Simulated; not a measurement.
## AlN (P6_3mc): Ca_Al, q = 0

One charge state (0) of a substitutional impurity in AlN (P6_3mc), run in a cell of 72 host atoms with 1 Al taken out and 1 Ca put in.

Program: an electronic-structure code. Level of theory: plane-wave PAW DFT, r2SCAN; relaxation and single points of a defect supercell. Results are calculated unless marked as measured.

### Step 1. The starting structure

The cell holds 72 atoms: 35 Al, 36 N and 1 Ca. Cell: a = 9.320 Å, b = 9.320 Å, c = 9.956 Å, α = 90.0°, β = 90.0°, γ = 120.0°. It derives from AlN (space group P6_3mc). Nearest the centre at fractional (0.444, 0.556, 0.500): Ca34 at 0.00 Å, N11 at 1.89 Å, N43 at 1.89 Å, N35 at 1.89 Å, N40 at 1.90 Å, Al9 at 3.07 Å, Al13 at 3.07 Å, Al41 at 3.07 Å.

Structure file:

```xyz
72
Lattice="9.3196 0.0000 0.0000 -4.6598 8.0710 0.0000 0.0000 0.0000 9.9565" Properties=species:S:1:pos:R:3 pbc="T T T"
Al    1.5533    0.8968    2.4852
Al    0.0000    1.7936    4.9743
N     1.5533    0.8968    4.3848
N     0.0000    1.7936    1.8957
Al    1.5533    0.8968    7.4634
Al    0.0000    1.7936    9.9525
N     1.5533    0.8968    9.3631
N     0.0000    1.7936    6.8739
Al    0.0000    3.5871    2.4852
Al   -1.5533    4.4839    4.9743
N     0.0000    3.5871    4.3848
N    -1.5533    4.4839    1.8957
Al    0.0000    3.5871    7.4634
Al   -1.5533    4.4839    9.9525
N     0.0000    3.5871    9.3631
N    -1.5533    4.4839    6.8739
Al   -1.5533    6.2774    2.4852
Al   -3.1065    7.1742    4.9743
N    -1.5533    6.2774    4.3848
N    -3.1065    7.1742    1.8957
Al   -1.5533    6.2774    7.4634
Al   -3.1065    7.1742    9.9525
N    -1.5533    6.2774    9.3631
N    -3.1065    7.1742    6.8739
Al    4.6598    0.8968    2.4852
Al    3.1065    1.7936    4.9743
N     4.6598    0.8968    4.3848
N     3.1065    1.7936    1.8957
Al    4.6598    0.8968    7.4634
Al    3.1065    1.7936    9.9525
N     4.6598    0.8968    9.3631
N     3.1065    1.7936    6.8739
Al    3.1065    3.5871    2.4852
Ca    1.5533    4.4839    4.9743
N     3.1065    3.5871    4.3848
N     1.5533    4.4839    1.8957
Al    3.1065    3.5871    7.4634
Al    1.5533    4.4839    9.9525
N     3.1065    3.5871    9.3631
N     1.5533    4.4839    6.8739
Al    1.5533    6.2774    2.4852
Al    0.0000    7.1742    4.9743
N     1.5533    6.2774    4.3848
N     0.0000    7.1742    1.8957
Al    1.5533    6.2774    7.4634
Al    0.0000    7.1742    9.9525
N     1.5533    6.2774    9.3631
N     0.0000    7.1742    6.8739
Al    7.7663    0.8968    2.4852
Al    6.2130    1.7936    4.9743
N     7.7663    0.8968    4.3848
N     6.2130    1.7936    1.8957
Al    7.7663    0.8968    7.4634
Al    6.2130    1.7936    9.9525
N     7.7663    0.8968    9.3631
N     6.2130    1.7936    6.8739
Al    6.2130    3.5871    2.4852
Al    4.6598    4.4839    4.9743
N     6.2130    3.5871    4.3848
N     4.6598    4.4839    1.8957
Al    6.2130    3.5871    7.4634
Al    4.6598    4.4839    9.9525
N     6.2130    3.5871    9.3631
N     4.6598    4.4839    6.8739
Al    4.6598    6.2774    2.4852
Al    3.1065    7.1742    4.9743
N     4.6598    6.2774    4.3848
N     3.1065    7.1742    1.8957
Al    4.6598    6.2774    7.4634
Al    3.1065    7.1742    9.9525
N     4.6598    6.2774    9.3631
N     3.1065    7.1742    6.8739
```

Screening for the image-charge correction: ε∞ = (4.49, 4.49, 4.72), ε0 = (8.15, 8.15, 9.65), computed on the host (DFPT, PBEsol, on the r2SCAN cell), and a cell off the functional's own equilibrium shifts the ionic part.

The cell's shortest repeat is 9.3 Å.

The total moment is held at 1 μB.

### Step 2. Relaxation, r2SCAN

Each atom starts 0.05 Å or so off its site in a random direction: a symmetric start keeps its symmetry, and would miss off-centre moves and Jahn–Teller distortions. Forces are taken at one point at (¼, ¼, ¼). The electron count is odd, so at least one spin is unpaired; this run locks the moment at 1 μB.

q0_M1.relax/input.yaml

```yaml
crystal:
  lattice:
    - [3.10652185, 3.0e-08, 0.0]
    - [-1.55326095, 2.69032682, 0.0]
    - [0.0, 0.0, 4.97823886]
  atoms:
    - { symbol: Al, position: [0.66666667, 0.33333333, 0.49920333] }
    - { symbol: Al, position: [0.33333333, 0.66666667, 0.99920333] }
    - { symbol: "N", position: [0.66666667, 0.33333333, 0.88079667] }
    - { symbol: "N", position: [0.33333333, 0.66666667, 0.38079667] }
  supercell: [3, 3, 2]
  defects: [{ substitution: { at: 33, symbol: Ca } }]
basis:
  ecutwfc: 500
  xc_grid: 2
hamiltonian:
  xc: r2scan
  pseudopotentials: { kind: paw, paw: { folder: soft_1 } }
kpoints:
  mp_grid: { grid: [1, 1, 1], shift: [0.25, 0.25, 0.25] }
magnetization:
  spin_polarized: true
  initial_magnetization: 1
  spin_locking: { lock_magnetization: hard }
scf:
  occupations: { method: fixed }
  max_iter: 80
output:
  forces: true
  charged_corrections: { epsilon: [4.49, 4.49, 4.72], static_epsilon: [8.15, 8.15, 9.65] }
relax:
  f_tol: 0.02
  max_steps: 80
  random_displacement: { amplitude: 0.05, seed: 9861 }
checkpoint:
  write: "../q0_M1.relax.run"
  compress: false
  write_wavefunctions: true
  write_every: 100000
```

Launch:

```console
> dft run input.yaml --threads 4 --pin off --max-ram 7536MiB --backend cpu --events-out ev --progress --plain --runs-dir out
```

Numbers of over 12 decimals in the logs are rounded to 6 here.

The program printed:

```text
[... repeated set-up lines and file paths are left out, and long positions are rounded to six places ...]
Warning: This run holds its total moment fixed (magnetization.spin_locking.lock_magnetization: hard) and mixes its density by anderson or broyden (scf.mixing.algorithm, typed or taken by auto). [...]
Engine: dft, x86_64-unknown-linux-gnu
Pseudopotentials: kind: paw
Pseudopotential: Al, paw, valence charge 3, recommended cutoff 500 eV (meta_gga), soft_1/Al.paw
Pseudopotential: N, paw, valence charge 5, recommended cutoff 500 eV (meta_gga), soft_1/N.paw
Pseudopotential: Ca, paw, valence charge 10, recommended cutoff 500 eV (meta_gga), soft_1/Ca.paw
Functional definition: r2SCAN
  parameter k0 = 0.174
  parameter k1 = 0.065
  parameter a1 = 4.9479
  exchange = r2scan_x(k0 = k0, k1 = k1, a1 = a1)
  correlation = r2scan_c
Crystal: 72 atoms, lattice volume = 748.907 Å³
Basis set: ecut = 500 eV, 18913 PW (Γ), exchange–correlation on 144×144×150 points (8 copies of the dense FFT grid, shifted against one another)
Bands: 220, of which v1, the nominal top of the filled ones, is band 148 counted from 1 (147 counted from 0)
Symmetry: 1 space group operations
k-points: 1
Non-local potential: Al, projectors of the file, l = 0: 2, l = 1: 2, l = 2: 1
Non-local potential: N, projectors of the file, l = 0: 2, l = 1: 2, l = 2: 1
Non-local potential: Ca, projectors of the file, l = 0: 3, l = 1: 2, l = 2: 2
PAW form: soft (Blöchl's): semilocal exchange-correlation on the pseudo side does not see the compensation charge
PAW frozen core: Al, regenerated for the run's functional (the file was generated under x = pbe(κ = 0.804, μ = 0.219515), c = pbe(β = 0.066725))
PAW frozen core: N, regenerated for the run's functional (the file was generated under x = pbe(κ = 0.804, μ = 0.219515), c = pbe(β = 0.066725))
PAW frozen core: Ca, regenerated for the run's functional (the file was generated under x = pbe(κ = 0.804, μ = 0.219515), c = pbe(β = 0.066725))
PAW one-centre angular grid: Al, 302 points (default); XC on 160 Gauss nodes
PAW one-centre angular grid: N, 302 points (default); XC on 160 Gauss nodes
PAW one-centre angular grid: Ca, 302 points (default); XC on 160 Gauss nodes
Initial density: superposition of atomic densities (chi_scale 0.1, normalization cell, long waves kept (reshape's long-wave potential 0.31 eV rms))
Starting moments: Σ|m| = 1 μB on 72 of 72 sites
Initial wavefunctions: pseudopotential atomic-orbital guess
Functional: x = r2scan, c = r2scan; τ floored in thin density (d = 2e-4 eV/Å³)
SCF iter   1: F=—  HF=-34741.566302 eV  |F-HF|=—  |Δ(HF+E_count)|=         —  Δρ=6.78e-2 (↑6.78e-2 ↓6.67e-2)  dr2=1.87e2  dr2_τ=4.85e0  dr2_m=4.08e-2  M=1.000 μB ∫|m|=1.010 μB  β_m=1.20  ethr=3.10e-3  ⟨swp⟩=7.5  Hψ=1554  notcnv=0  defer=135
preconditioner: auto → Resta (q_TF=auto, 2.336 Å⁻¹)  ε∞=3.3  [insulator: Δε(μ)=0.066 eV  Ē_g=15.015 eV  n_scr=162 (ndim 8)  ℏωp=23.0 eV  f_vac=0.000  ε∞_Penn≈3.3]
spin=Collinear: Resta preconditioning applied to the charge; magnetization (m = ρ↑ − ρ↓) channel mixes plain (no charge-response kernel on spin).
SCF iter   2: F=—  HF=-34704.160210 eV  |F-HF|=—  |Δ(HF+E_count)|=    3.74e1  Δρ=3.59e-2 (↑3.59e-2 ↓3.57e-2)  dr2=5.66e1  dr2_τ=3.55e-1  dr2_m=2.88e-3  M=1.000 μB ∫|m|=1.149 μB  β_m=1.20  ethr=3.10e-3  ⟨swp⟩=4.0  Hψ=793  notcnv=0  defer=138  κ⁻¹=1.0e0(r=1)
SCF iter   3: F=—  HF=-34696.818299 eV  |F-HF|=—  |Δ(HF+E_count)|=    7.34e0  Δρ=2.03e-2 (↑1.76e-2 ↓2.03e-2)  dr2=6.40e0  dr2_τ=9.72e-2  dr2_m=1.88e-1  M=1.000 μB ∫|m|=1.309 μB  β_m=1.20  ethr=3.10e-3  ⟨swp⟩=4.0  Hψ=780  notcnv=0  defer=136  κ⁻¹=8.7e-2(r=2)
SCF iter   4: F=—  HF=-34697.349230 eV  |F-HF|=—  |Δ(HF+E_count)|=   5.31e-1  Δρ=1.34e-2 (↑1.32e-2 ↓1.34e-2)  dr2=3.06e0  dr2_τ=3.88e-2  dr2_m=4.66e-3  M=1.000 μB ∫|m|=1.189 μB  β_m=1.20  ethr=2.17e-3  ⟨swp⟩=2.0  Hψ=387  notcnv=0  defer=138  κ⁻¹=1.0e-2(r=3)
SCF iter   5: F=—  HF=-34697.577786 eV  |F-HF|=—  |Δ(HF+E_count)|=   2.29e-1  Δρ=7.28e-3 (↑4.97e-3 ↓7.28e-3)  dr2=6.82e-1  dr2_τ=1.83e-2  dr2_m=6.36e-2  M=1.000 μB ∫|m|=1.197 μB  β_m=1.20  ethr=1.04e-3  ⟨swp⟩=3.5  Hψ=610  notcnv=0  defer=140  κ⁻¹=3.8e-3(r=4)
SCF iter   6: F=—  HF=-34697.660787 eV  |F-HF|=—  |Δ(HF+E_count)|=   8.30e-2  Δρ=6.69e-3 (↑3.21e-3 ↓6.69e-3)  dr2=6.70e-1  dr2_τ=8.18e-3  dr2_m=4.76e-2  M=1.000 μB ∫|m|=1.192 μB  β_m=1.20  ethr=2.31e-4  ⟨swp⟩=2.0  Hψ=678  notcnv=0  defer=141  κ⁻¹=7.8e-4(r=5)
SCF iter   7: F=—  HF=-34697.628751 eV  |F-HF|=—  |Δ(HF+E_count)|=   3.20e-2  Δρ=3.10e-3 (↑2.78e-3 ↓3.10e-3)  dr2=1.92e-1  dr2_τ=2.27e-3  dr2_m=2.45e-3  M=1.000 μB ∫|m|=1.168 μB  β_m=1.20  ethr=2.27e-4  ⟨swp⟩=2.0  Hψ=641  notcnv=0  defer=140  κ⁻¹=7.7e-4(r=6)
SCF iter   8: F=—  HF=-34697.657933 eV  |F-HF|=—  |Δ(HF+E_count)|=   2.92e-2  Δρ=4.32e-3 (↑1.06e-3 ↓4.32e-3)  dr2=2.09e-1  dr2_τ=4.60e-3  dr2_m=3.34e-2  M=1.000 μB ∫|m|=1.166 μB  β_m=1.20  ethr=6.49e-5  ⟨swp⟩=3.5  Hψ=569  notcnv=0  defer=141  κ⁻¹=1.2e-4(r=7)
SCF iter   9: F=—  HF=-34697.653882 eV  |F-HF|=—  |Δ(HF+E_count)|=   4.05e-3  Δρ=1.11e-3 (↑5.47e-4 ↓1.11e-3)  dr2=1.60e-2  dr2_τ=3.39e-4  dr2_m=1.89e-3  M=1.000 μB ∫|m|=1.151 μB  β_m=1.20  ethr=6.49e-5  ⟨swp⟩=3.0  Hψ=605  notcnv=0  defer=141  κ⁻¹=5.6e-5(r=8)
SCF iter  10: F=—  HF=-34697.654893 eV  |F-HF|=—  |Δ(HF+E_count)|=   1.01e-3  Δρ=4.83e-4 (↑3.49e-4 ↓4.83e-4)  dr2=3.29e-3  dr2_τ=5.57e-5  dr2_m=1.84e-4  M=1.000 μB ∫|m|=1.151 μB  β_m=1.20  ethr=5.43e-6  ⟨swp⟩=3.0  Hψ=605  notcnv=0  defer=141  κ⁻¹=1.7e-5(r=8)
SCF iter  11: F=—  HF=-34697.654581 eV  |F-HF|=—  |Δ(HF+E_count)|=   3.13e-4  Δρ=2.88e-4 (↑2.09e-4 ↓2.88e-4)  dr2=9.42e-4  dr2_τ=2.79e-5  dr2_m=1.15e-4  M=1.000 μB ∫|m|=1.152 μB  β_m=1.20  ethr=1.12e-6  ⟨swp⟩=2.0  Hψ=701  notcnv=0  defer=141  κ⁻¹=1.5e-4(r=8)
SCF iter  12: F=—  HF=-34697.654815 eV  |F-HF|=—  |Δ(HF+E_count)|=   2.35e-4  Δρ=2.60e-4 (↑1.24e-4 ↓2.60e-4)  dr2=8.77e-4  dr2_τ=1.46e-5  dr2_m=8.95e-5  M=1.000 μB ∫|m|=1.152 μB  β_m=1.20  ethr=3.19e-7  ⟨swp⟩=2.0  Hψ=562  notcnv=0  defer=141  κ⁻¹=3.8e-5(r=8)
SCF iter  13: F=—  HF=-34697.654808 eV  |F-HF|=—  |Δ(HF+E_count)|=   7.38e-6  Δρ=1.44e-4 (↑1.04e-4 ↓1.44e-4)  dr2=3.13e-4  dr2_τ=5.01e-6  dr2_m=1.77e-5  M=1.000 μB ∫|m|=1.152 μB  β_m=1.20  ethr=2.97e-7  ⟨swp⟩=1.5  Hψ=416  notcnv=0  defer=141  κ⁻¹=9.2e-5(r=8)
SCF iter  14: F=—  HF=-34697.654871 eV  |F-HF|=—  |Δ(HF+E_count)|=   6.29e-5  Δρ=1.51e-4 (↑4.12e-5 ↓1.51e-4)  dr2=2.81e-4  dr2_τ=5.42e-6  dr2_m=3.92e-5  M=1.000 μB ∫|m|=1.151 μB  β_m=1.20  ethr=1.06e-7  ⟨swp⟩=2.0  Hψ=599  notcnv=0  defer=141  κ⁻¹=1.1e-5(r=8)
[...]
SCF iter   2: F=—  HF=-34702.976244 eV  |F-HF|=—  |Δ(HF+E_count)|=   3.45e-5  Δρ=1.10e-4 (↑7.76e-5 ↓1.10e-4)  dr2=3.67e-4  dr2_τ=1.89e-6  dr2_m=4.77e-6  M=1.000 μB ∫|m|=1.147 μB  β_m=1.20  ethr=2.93e-7  ⟨swp⟩=2.0  Hψ=679  notcnv=0  defer=128  κ⁻¹=1.0e0(r=1)
SCF iter   3: F=—  HF=-34702.976207 eV  |F-HF|=—  |Δ(HF+E_count)|=   3.67e-5  Δρ=6.52e-5 (↑5.41e-5 ↓6.52e-5)  dr2=5.52e-5  dr2_τ=2.81e-6  dr2_m=9.67e-6  M=1.000 μB ∫|m|=1.147 μB  β_m=1.20  ethr=1.24e-7  ⟨swp⟩=2.0  Hψ=605  notcnv=0  defer=128  κ⁻¹=2.2e-1(r=2)
SCF iter   4: F=—  HF=-34702.975688 eV  |F-HF|=—  |Δ(HF+E_count)|=   5.19e-4  Δρ=3.55e-5 (↑2.78e-5 ↓3.55e-5)  dr2=2.29e-5  dr2_τ=3.34e-7  dr2_m=1.22e-6  M=1.000 μB ∫|m|=1.147 μB  β_m=1.20  ethr=1.87e-8  ⟨swp⟩=2.0  Hψ=605  notcnv=0  defer=128  κ⁻¹=2.6e-2(r=3)
SCF iter   5: F=—  HF=-34702.975688 eV  |F-HF|=—  |Δ(HF+E_count)|=   6.50e-7  Δρ=2.14e-5 (↑1.88e-5 ↓2.14e-5)  dr2=1.11e-5  dr2_τ=7.50e-8  dr2_m=1.20e-7  M=1.000 μB ∫|m|=1.147 μB  β_m=1.20  ethr=7.77e-9  ⟨swp⟩=2.0  Hψ=551  notcnv=0  defer=128  κ⁻¹=3.5e-3(r=4)
SCF iter   6: F=—  HF=-34702.975688 eV  |F-HF|=—  |Δ(HF+E_count)|=   3.16e-7  Δρ=1.57e-5 (↑7.61e-6 ↓1.57e-5)  dr2=3.40e-6  dr2_τ=7.07e-8  dr2_m=3.99e-7  M=1.000 μB ∫|m|=1.147 μB  β_m=1.20  ethr=3.76e-9  ⟨swp⟩=2.0  Hψ=570  notcnv=0  defer=128  κ⁻¹=5.4e-4(r=5)
SCF iter   7: F=—  HF=-34702.975688 eV  |F-HF|=—  |Δ(HF+E_count)|=   1.16e-7  Δρ=1.09e-5 (↑5.05e-6 ↓1.09e-5)  dr2=1.79e-6  dr2_τ=3.11e-8  dr2_m=1.83e-7  M=1.000 μB ∫|m|=1.147 μB  β_m=1.20  ethr=1.15e-9  ⟨swp⟩=2.0  Hψ=532  notcnv=0  defer=128  κ⁻¹=4.1e-4(r=6)
SCF iter   8: F=—  HF=-34702.975688 eV  |F-HF|=—  |Δ(HF+E_count)|=   3.09e-8  Δρ=2.79e-6 (↑2.12e-6 ↓2.79e-6)  dr2=1.39e-7  dr2_τ=1.93e-9  dr2_m=7.57e-9  M=1.000 μB ∫|m|=1.147 μB  β_m=1.20  ethr=6.08e-10  ⟨swp⟩=2.0  Hψ=605  notcnv=0  defer=128  κ⁻¹=6.5e-5(r=7)
SCF iter   9: F=—  HF=-34702.975688 eV  |F-HF|=—  |Δ(HF+E_count)|=   1.94e-8  Δρ=1.70e-6 (↑1.31e-6 ↓1.70e-6)  dr2=5.10e-8  dr2_τ=5.77e-10  dr2_m=1.97e-9  M=1.000 μB ∫|m|=1.147 μB  β_m=1.20  ethr=3.39e-11  ⟨swp⟩=3.0  Hψ=1036  notcnv=0  κ⁻¹=3.0e-5(r=8)
SCF iter  10: F=-34702.975688 eV  HF=-34702.975688 eV  |F-HF|=9.02e-10  |Δ(HF+E_count)|=   9.78e-9  Δρ=5.51e-7 (↑4.64e-7 ↓5.51e-7)  dr2=5.11e-9  dr2_τ=8.16e-11  dr2_m=1.81e-10  M=1.000 μB ∫|m|=1.147 μB  ethr=1.73e-11  ⟨swp⟩=3.0  Hψ=933  notcnv=0
SCF 12 converged in 10 iterations: F = -34702.975688 eV  dr2 = 5.11e-9
relax step  12: F+E_penalty+E_count = -34702.97568834 eV  Δ(F+E_penalty+E_count) = -2.263e-4 eV  max|allowed force component| = 8.142e-3 eV/Å  Δτ_max = 0.0022 Å  (10 SCF iters, accepted)
NSCF: frozen V_eff on 1 k-points
the band table was solved once a step of the walk had ended and its energy, with any forces and stress, was formed, with the checks that follow a solve (2332 applications of the Hamiltonian). They found nothing against the state; [...]
iter 1 solved again at ethr=1.74e-12 eV; its pass at ethr=3.10e-3 eV (dr2=5.13e-9 eV) is discarded
SCF iter   1: F=—  HF=-34702.975688 eV  |F-HF|=—  |Δ(HF+E_count)|=         —  Δρ=5.51e-7 (↑4.63e-7 ↓5.51e-7)  dr2=5.09e-9  dr2_τ=8.15e-11  dr2_m=1.81e-10  M=1.000 μB ∫|m|=1.147 μB  β_m=1.20  ethr=1.74e-12  ⟨swp⟩=2.5  Hψ=1514  notcnv=0
SCF iter   2: F=-34702.975688 eV  HF=-34702.975688 eV  |F-HF|=8.37e-10  |Δ(HF+E_count)|=  7.86e-10  Δρ=3.68e-7 (↑3.42e-7 ↓3.68e-7)  dr2=2.64e-9  dr2_τ=2.56e-11  dr2_m=1.67e-11  M=1.000 μB ∫|m|=1.147 μB  ethr=1.73e-12  ⟨swp⟩=2.0  Hψ=742  notcnv=0
SCF 13 converged in 2 iterations: F = -34702.975688 eV  dr2 = 2.64e-9
NSCF: frozen V_eff on 1 k-points
the band table was solved once a step of the walk had ended and its energy, with any forces and stress, was formed, with the checks that follow a solve (1551 applications of the Hamiltonian). They found nothing against the state; [...]
SCF converged after 2 iterations
Stability not checked: this state was not tested for a lower state beside it, because the mixer in use, unlike msr1, does not test its closes by its own steps (another_mixer; see scf.mixing.algorithm and scf.lower_state_search)
Magnetization: 1.0000 μB (148.0000 up, 147.0000 down)
Absolute magnetization: 1.1511 μB (∫|ρ↑−ρ↓|, with the PAW one-centre terms)
Spin contamination: 0.0058 ħ² per cell (⟨S²⟩ above its minimum at these occupations)
Per-site moments (μB) at R_I (Å): [(-5.748072892753586e-5, 0.773762), (-0.000125275, 0.756706), (0.00414978, 0.775322), [... 69 left out ...]
Free energy (F): -34702.975688 eV
Harris-Foulkes:  -34702.975688 eV  (|F-HF|=8.37e-10)
Internal energy: -34702.975688 eV  (E = F + TS)
E sigma→0 (E₀):  -34702.975688 eV
Fermi energy:    7.363583 (↑ 7.218946, ↓ 7.363583) eV
--- Per-component energies (eV) ---
  E_band       = 317.412864
  E_kinetic    = 5927.175010
  E_local      = -8311.943022  (includes V_loc(G=0)·N_el)
  E_nonlocal   = 1656.313222
  E_hartree    = 3082.026910
  E_xc         = -3563.601070
  E_vxc        = -4399.007083  (∫ρ·V_xc dr)
  E_paw        = -22178.120160  (= ΣΔE_a)
  E_vpaw       = -955.151015  (= ΣTr[D̂ρ^β])
  E_aug_tail   = 0.000318  (compensation charges beyond the density's cutoff)
  E_vtau       = 235.971652  (kinetic-family band-sum trace: ∫τ·v_τ [+ j·A + Jᵃ·Aᵃ] dr)
  E_ewald      = -11311.438115
  E_core_change = -3.388782  (= ΣΔE_core)
  E_smearing   = -0.000000  (= −TS)
  E_closure    = 0.000000  (closes the sum)
  Σ components = -34702.975688   (vs F -34702.975688, Δ=0.00e0)
--- Forces (eV/Å), atoms counted from 1 ---
  atom   1  Al    -0.00005393    -0.00267945    -0.00211058
  atom   2  Al    -0.00397567    -0.00478103     0.00024128
  [... 6 atoms left out ...]
  atom   9  Al    -0.00180007    -0.00053887    -0.00177211
  [... 1 atom left out ...]
  atom  11  N      0.00095104     0.00239837     0.00037688
  [... 1 atom left out ...]
  atom  13  Al    -0.00004033     0.00153185     0.00126850
  [... 20 atoms left out ...]
  atom  34  Ca    -0.00001853     0.00645383     0.00103518
  atom  35  N     -0.00290386    -0.00198662    -0.00115386
  [... 1 atom left out ...]
  atom  37  Al    -0.00060115     0.00026504     0.00294924
  [... 2 atoms left out ...]
  atom  40  N      0.00073185     0.00029278     0.00101475
  atom  41  Al     0.00063320     0.00121642     0.00400662
  [... 1 atom left out ...]
  atom  43  N     -0.00285131     0.00237860     0.00111098
  [... 1 atom left out ...]
  atom  45  Al     0.00066145     0.00040739    -0.00361637
  [... 27 atoms left out ...]
  max |Σ_I F_I| component: 6.03e-3 eV/Å
--- Band table (eV) ---
  k-point 0 ↑: bands = ["-31.6939", "-12.4025", "-12.2461", "-12.1273", [... 212 left out ...] "17.9612", "17.9889", "18.0572", "18.1931"]
  k-point 0 ↓: bands = ["-31.6394", "-12.2618", "-12.1890", "-12.0975", [... 212 left out ...] "17.9743", "17.9990", "18.0870", "18.2114"]
--- Relaxed structure (12 steps of the walk, 10 accepted, 0 SCFs on fresh bases) ---
  F+E_penalty+E_count = -34702.97568834 eV   max|allowed force component| = 8.142e-3 eV/Å
  atoms:
    - { symbol: Al, position: [0.221909, 0.111775, 0.249487] }
    - { symbol: Al, position: [0.106202, 0.221169, 0.500502] }
    [... 6 atoms left out ...]
    - { symbol: Al, position: [0.215783, 0.442075, 0.246158] }
    [... 1 atom left out ...]
    - { symbol: N, position: [0.189931, 0.430358, 0.431151] }
    [... 1 atom left out ...]
    - { symbol: Al, position: [0.222292, 0.445446, 0.755130] }
    [... 20 atoms left out ...]
    - { symbol: Ca, position: [0.448991, 0.551041, 0.489994] }
    - { symbol: N, position: [0.578847, 0.421854, 0.427557] }
    [... 1 atom left out ...]
    - { symbol: Al, position: [0.555602, 0.445023, 0.757114] }
    [... 2 atoms left out ...]
    - { symbol: N, position: [0.444942, 0.555650, 0.714037] }
    - { symbol: Al, position: [0.558416, 0.784695, 0.246289] }
    [... 1 atom left out ...]
    - { symbol: N, position: [0.570040, 0.810150, 0.431280] }
    [... 1 atom left out ...]
    - { symbol: Al, position: [0.555159, 0.778297, 0.755108] }
    [... 27 atoms left out ...]
```

Run time: 9.9 min. Hardware: 4 threads of Intel Xeon Platinum 8259CL at 2.50GHz (Skylake/Cascade Lake), shared host; peak memory 2.8 GiB.

Relaxation path:

| step | energy less that of the first step (eV) | largest force component (eV/Å) |
| --- | --- | --- |
| 1 | 0.0000 | 7.7763 |
| 2 | -4.1540 | 2.7823 |
| 3 | -5.2139 | 0.3628 |
| 4 | -5.2008 | 0.7940 |
| 5 | -5.2785 | 0.1653 |
| 6 | -5.2819 | 0.3475 |
| 7 | -5.3024 | 0.1647 |
| 8 | -5.3141 | 0.1366 |
| 9 | -5.2831 | 0.3060 |
| 10 | -5.3195 | 0.0633 |
| 11 | -5.3206 | 0.0290 |
| 12 | -5.3208 | 0.0081 |

Relaxation steps 4, 9 were tried and not accepted.

The atoms that moved most (Å, from the sites as typed, ahead of the random displacement, the mean shift of all atoms taken out):

| atom | dx | dy | dz | length |
| --- | --- | --- | --- | --- |
| N35 | 0.323 | -0.186 | -0.130 | 0.395 |
| N11 | -0.234 | -0.117 | -0.094 | 0.279 |
| N43 | -0.015 | 0.258 | -0.093 | 0.274 |
| N40 | 0.005 | -0.003 | 0.233 | 0.233 |
| Al33 | 0.056 | -0.032 | -0.107 | 0.125 |
| Ca34 | 0.064 | -0.040 | -0.098 | 0.124 |
| Al58 | 0.074 | 0.020 | 0.030 | 0.082 |
| Al26 | 0.020 | -0.074 | 0.030 | 0.082 |

The largest force component ends at 0.0081 eV/Å, within the tolerance of 0.02 eV/Å. The energy fell by 5.32 eV, counted from the randomly displaced start.

Neighbours of Ca34 at the end:

| atom | distance (Å) |
| --- | --- |
| N43 | 2.173 |
| N11 | 2.173 |
| N35 | 2.181 |
| N40 | 2.232 |
| N36 | 2.919 |
| Al33 | 3.069 |
| Al9 | 3.073 |
| Al41 | 3.074 |
| Al26 | 3.117 |
| Al58 | 3.119 |

[end of part 1 of 2]

[Logs are printed without paths, hosts, clocks, repeated set-up lines and the standing remarks that a program may print on its own settings, such as how far it seeks lower states.]

[Hosts, paths, dates, database ids (printed as entryN), source tags and the programs' standing remarks are cut or masked in the printed files.]

[A defect's name tells the site on which it was built; relaxed atoms can leave that site.]

[For some hosts the program warned that the k-mesh of the response run may be too coarse for force constants and the static dielectric constant; such warnings are not shown here.]
